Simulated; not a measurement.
# Charge state +1 of V_N-V_Al in AlN (F-43m), part 2 of 2

Aim: the structure, spin and electronic states of V_N-V_Al in AlN (F-43m) with charge +1. The model is a cell of 54 host atoms with 1 N and 1 Al taken out.

Plane-wave PAW DFT, r2SCAN; relaxation and single points of a defect supercell at fixed charge in a uniform background.

So far: The starting structure; Relaxing the atoms, r2SCAN.

**3. Single point on the relaxed structure**

Level of this step: plane-wave PAW DFT, r2SCAN; single point of a charged defect supercell on the structure relaxed with r2SCAN.

The relaxed structure is kept and the sampling changed to a 2×2×2 shifted mesh. This run also reports how far each state near the gap is spread, and the spin density at the nuclei.

The sampling is now a 2×2×2 shifted mesh.

The input, qp1_M1.point/input.yaml:

```yaml
crystal:
  checkpoint: "../qp1_M1.relax.run"
  host: checkpoint
total_charge: 1
basis:
  ecutwfc: 500
  xc_grid: 2
hamiltonian:
  xc: r2scan
kpoints:
  mp_grid: { grid: [2, 2, 2], shift: [0.5, 0.5, 0.5] }
magnetization:
  spin_polarized: true
  initial_magnetization: 1
  spin_locking: { lock_magnetization: hard }
scf:
  occupations: { method: fermi_dirac, width: 0.01 }
  max_iter: 60
output:
  forces: true
  eigenvalues: true
  charged_corrections:
    epsilon: 4.64
    static_epsilon: 8.52
    defect_position: [0.375, 0.375, 0.541667]
  eigenstates: { localisation: true }
  populations: true
  efg: {}
checkpoint:
  read: "../qp1_M1.relax.run"
  write: "../qp1_M1.point.run"
  compress: false
  write_wavefunctions: false
  write_every: 100000
```

Launch:

```
$ dft run input.yaml --threads 4 --pin off --max-ram 7536MiB --backend cpu --events-out ev --progress --plain --runs-dir out
```

Numbers of over 12 decimals in the logs are rounded to 6 here.

Log:

```text
[...]
crystal.checkpoint: the structure is that of <dir>, a `relax` run, at its step 5: its result, under r2scan at a charge of 1 e; 52 atoms read, 0 with a starting moment; crystal.structure_sha256 for this input is
[...]
Crystal: 52 atoms, lattice volume = 563.217 Å³
Basis set: ecut = 500 eV, 14331 PW (Γ), exchange–correlation on 144×144×144 points (8 copies of the dense FFT grid, shifted against one another)
Bands: 156, of which v1, the nominal top of the filled ones, is band 104 counted from 1 (103 counted from 0)
Symmetry: 1 space group operations
[...]
k-points: 4 of 8 (time reversal used)
[...]
Stability of the state it starts from, as read at its close in the collinear treatment: not read, because the mixer in use, unlike msr1, does not test its closes by its own steps (another_mixer); its run was given moments
Starting moments: Σ|m| = 1 μB on 52 of 52 sites; this step starts from the density that it was given
[...]
SCF iter  13: F=-24139.086819 eV  HF=-24139.086819 eV  |F-HF|=1.09e-8  |Δ(HF+E_count)|=   1.15e-8  Δρ=1.63e-6 (↑9.93e-7 ↓1.63e-6)  dr2=3.91e-8  dr2_τ=3.11e-10  dr2_m=1.59e-9  M=1.000 μB ∫|m|=2.850 μB  ethr=4.47e-11  ⟨swp⟩=4.8  Hψ=3419  notcnv=0
SCF 1 converged in 13 iterations: F = -24139.086819 eV  dr2 = 3.91e-8
[...]
this state was not tested for a lower state beside it, because the mixer in use, unlike msr1, does not test its closes by its own steps (another_mixer; see scf.mixing.algorithm and scf.lower_state_search)
SCF converged after 13 iterations
Magnetization: 1.0000 μB (104.0000 up, 103.0000 down)
Absolute magnetization: 2.8580 μB (∫|ρ↑−ρ↓|, with the PAW one-centre terms)
[...]
Per-site moments (μB) at R_I (Å): [(2.8801110715261866e-5, 0.778779), (-0.00155996, 0.773295), (-0.0015184, 0.773295), [... 49 left out ...]
Free energy (F): -24139.086819 eV
[...]
Internal energy: -24139.086817 eV  (E = F + TS)
E sigma→0 (E₀):  -24139.086818 eV
Entropy (-TS):   -0.000001 eV (-0.000 meV/atom)
Fermi energy:    7.651714 (↑ 7.498608, ↓ 7.651714) eV
[...]
--- Forces (eV/Å), atoms counted from 1 ---
  atom   1  Al     0.03041085     0.02865794     0.06050609
  atom   2  N     -0.01980200    -0.02390170    -0.10164160
  [... 7 atoms left out ...]
  atom  10  N     -0.00022832    -0.01763816    -0.00388751
  [... 1 atom left out ...]
  atom  12  N     -0.08774826     0.05363015     0.00233905
  [... 9 atoms left out ...]
  atom  22  N     -0.02308376    -0.00539527    -0.00229191
  [... 1 atom left out ...]
  atom  24  N      0.06485416    -0.10263941     0.01567031
  [... 2 atoms left out ...]
  atom  27  Al    -0.09769683    -0.09885963    -0.10260370
  atom  28  N     -0.09729802    -0.10761637    -0.13531969
  [... 2 atoms left out ...]
  atom  31  Al     0.16779805    -0.09624077     0.14012499
  [... 6 atoms left out ...]
  atom  38  N     -0.00426686    -0.06853855    -0.01246228
  [... 4 atoms left out ...]
  atom  43  Al    -0.09359826     0.17244822     0.13500994
  atom  44  N     -0.02735005    -0.08576409    -0.07351242
  [... 8 atoms left out ...]
  max |Σ_I F_I| component: 5.21e-2 eV/Å
--- PAW observables at the nuclei: V_zz in 10²¹ V/m², potentials from the cell's mean, atoms counted from 1 ---
  [... 18 lines on atoms farther from the defect left out ...]
  atom  10  N  V_zz =    +1.154714   η = 0.3090   by run symmetry: allowed
            electrostatic potential = -515.747125 V   contact ρ = 1409.215373 e/Å³   contact ρ_s (e/Å³): all electrons -0.093857, valence -0.114636
  [... 2 lines on atoms farther from the defect left out ...]
  atom  12  N  V_zz =    +5.914134   η = 0.0217   by run symmetry: allowed
[...]
atom  22  N  V_zz =    +1.161706   η = 0.2925   by run symmetry: allowed
[...]
atom  24  N  V_zz =    +6.251276   η = 0.0212   by run symmetry: allowed
[...]
atom  27  Al V_zz =    +7.072777   η = 0.0265   by run symmetry: allowed
[...]
atom  28  N  V_zz =    +7.326017   η = 0.0255   by run symmetry: allowed
[...]
atom  31  Al V_zz =    +6.962926   η = 0.0587   by run symmetry: allowed
[...]
atom  38  N  V_zz =    +1.168288   η = 0.3348   by run symmetry: allowed
[...]
atom  43  Al V_zz =    +6.981988   η = 0.0635   by run symmetry: allowed
[...]
atom  44  N  V_zz =    +1.173048   η = 0.2686   by run symmetry: allowed
[...]
--- Charged-cell corrections in eV (Makov–Payne, q = +1.000 e, ε = 4.640 of the electrons, 8.520 with the ions) ---
[...]
E_corr1          = +0.542689  (monopole, q²α_M/2εL)
  F Makov-Payne    = n/a  (the rows are of the electrons' constant alone; dft place-levels tells what screens the charge)
[...]
--- Band table (eV; the first three rows and the last of 8) ---
[...]
[... further k-points left out ...]
--- Löwdin populations: 52 sites ---
  site symbol       q [e]    m [muB]
     0     Al      1.8562     0.0002
     1      N      6.0562    -0.0017
  [... 7 atoms left out ...]
     9      N      6.0480    -0.0200
  [... 1 atom left out ...]
    11      N      5.8829     0.5303
  [... 9 atoms left out ...]
    21      N      6.0481    -0.0198
  [... 1 atom left out ...]
    23      N      5.8712     0.5589
  [... 2 atoms left out ...]
    26     Al      1.9360    -0.1882
    27      N      5.8352     0.6445
  [... 2 atoms left out ...]
    30     Al      1.9408    -0.1954
  [... 6 atoms left out ...]
    37      N      6.0477    -0.0191
  [... 4 atoms left out ...]
    42     Al      1.9400    -0.1941
    43      N      6.0485    -0.0202
  [... 8 atoms left out ...]
  spilling = 0.008497 (of n_electrons = 207.000000)
```

Run time: 2 min. Hardware: 4 threads of Arm Neoverse V1, shared host; peak memory 2.9 GiB.

Under r2SCAN at a 2×2×2 shifted mesh the largest force component on this structure is 0.17 eV/Å, so it isn't at rest in these settings.

States next to the filling edge at the first k-point, on the run's own zero (eigenstates.tsv). The participation number counts the atoms that a state is spread over, of 52; bands count from 0.

| spin | band | energy (eV) | occupation | participation | largest share on | share |
| --- | --- | --- | --- | --- | --- | --- |
| down | 97 | 5.893 | 1.00 | 29.5 | N28 | 0.09 |
| down | 98 | 5.996 | 1.00 | 21.9 | N34 | 0.08 |
| down | 99 | 6.091 | 1.00 | 27.4 | N50 | 0.06 |
| down | 100 | 6.139 | 1.00 | 20.8 | N28 | 0.09 |
| down | 101 | 6.596 | 1.00 | 7.8 | N12 | 0.22 |
| down | 102 | 6.954 | 1.00 | 11.5 | Al31 | 0.15 |
| down | 103 | 8.027 | 0.00 | 3.3 | N28 | 0.53 |
| down | 104 | 8.111 | 0.00 | 3.7 | N24 | 0.41 |
| down | 105 | 10.872 | 0.00 | 13.4 | Al27 | 0.18 |
| down | 106 | 11.203 | 0.00 | 14.2 | Al31 | 0.15 |
| down | 107 | 11.358 | 0.00 | 42.7 | Al9 | 0.04 |
| up | 98 | 5.848 | 1.00 | 32.8 | N50 | 0.05 |
| up | 99 | 5.878 | 1.00 | 25.8 | N28 | 0.07 |
| up | 100 | 6.052 | 1.00 | 25.8 | N48 | 0.07 |
| up | 101 | 6.070 | 1.00 | 27.1 | N50 | 0.06 |
| up | 102 | 6.184 | 1.00 | 7.9 | N28 | 0.28 |
| up | 103 | 6.520 | 1.00 | 5.3 | N12 | 0.31 |
| up | 104 | 8.462 | 0.00 | 7.9 | Al31 | 0.20 |
| up | 105 | 11.205 | 0.00 | 23.2 | Al27 | 0.11 |
| up | 106 | 11.344 | 0.00 | 43.1 | Al21 | 0.04 |
| up | 107 | 11.413 | 0.00 | 38.7 | Al43 | 0.06 |
| up | 108 | 11.655 | 0.00 | 40.5 | Al27 | 0.07 |

Under r2SCAN at the first k-point of a 2×2×2 shifted mesh, the highest filled state is spin down, spread over 12 of 52 atoms, and the lowest empty one, 1.07 eV above it, is spin down, spread over 3 of 52 atoms.

Valence electrons by atom (Löwdin), nearest atoms first, with the excess over far atoms of the same element, which can also hold differences between inequivalent host sites (the log counts sites from 0):

| atom | distance from the centre (Å) | electrons | excess |
| --- | --- | --- | --- |
| Al43 | 2.52 | 1.940 | 0.084 |
| Al31 | 2.52 | 1.941 | 0.085 |
| Al27 | 2.52 | 1.936 | 0.080 |
| N12 | 2.56 | 5.883 | -0.168 |
| N24 | 2.57 | 5.871 | -0.180 |
| N28 | 2.60 | 5.835 | -0.216 |
| N38 | 3.22 | 6.048 | -0.004 |
| N22 | 3.22 | 6.048 | -0.003 |

The largest moments in the atoms' spheres: N28 0.43, N24 0.37, N12 0.36, N34 0.06, N46 0.06, N52 0.05 μB.

From the caveats of place-levels on the r2SCAN run of this state at a 2×2×2 shifted mesh, each cut to its opening words:

- charge +1 (1 μB): the far atoms show a dipole or second moment of the defect's charge, for which the correction takes or leaves out 0.448 eV: further moments aren't read, and [...]
- charge +1 (1 μB): flagged: stability check not made

**4. Summary of results**

* charge: +1
* total moment: 1.00 μB, locked in the input
* energy gained in the first finished relaxation of this state as set up: 2.54 eV, from the randomly displaced start
* largest displacement from the ideal sites: 0.23 Å
* atoms nearest to the centre: Al 2.52, Al 2.52, Al 2.52, N 2.56, N 2.57, N 2.60 Å
* correction by place-levels, image charge and alignment (r2SCAN): -0.24 eV
* highest filled state at the first k-point: spin down, spread over 12 of 52 atoms
* lowest empty state at the first k-point: 1.07 eV above it, spin down, spread over 3 of 52 atoms
* largest moment in an atom's sphere: 0.43 μB on N28

What this shows: At charge +1 the cell relaxes by 2.54 eV from its start (a figure that depends in part on that start) in its first finished relaxation; after the last one (r2SCAN) atoms stand up to 0.23 Å from the ideal sites; at the first k-point the highest filled state is spread over 12 of 52 atoms and the lowest empty one lies 1.07 eV above it. place-levels (r2SCAN) holds charge +1 at 1 μB, and puts (+2/+1) at 0.71 eV and (+1/0) at 1.40 eV above the valence top, with a gap of 3.93 eV. The energy fell by 2.537 eV from the randomly displaced start; against the sites as typed, N28 ends farthest off, by 0.23 Å, once the mean shift is taken out. Against a neutral run at the same places, place-levels reads the difference in charge as narrow (1.13 Å where it is widest against the cell, wide from 1.31 Å); the carrier so read can be that of either run. Limits: r2SCAN makes the gap too small and tends to spread out bound carriers; force components of up to 0.17 eV/Å remain in a run at the final settings.

[Logs are printed without paths, hosts, clocks, repeated set-up lines and the standing remarks that a program may print on its own settings, such as how far it seeks lower states.]

[Hosts, paths, dates, database ids (printed as entryN), source tags and the programs' standing remarks are cut or masked in the printed files.]

[A defect's name tells the site on which it was built; relaxed atoms can leave that site.]

[For some hosts the program warned that the k-mesh of the response run may be too coarse for force constants and the static dielectric constant; such warnings are not shown here.]
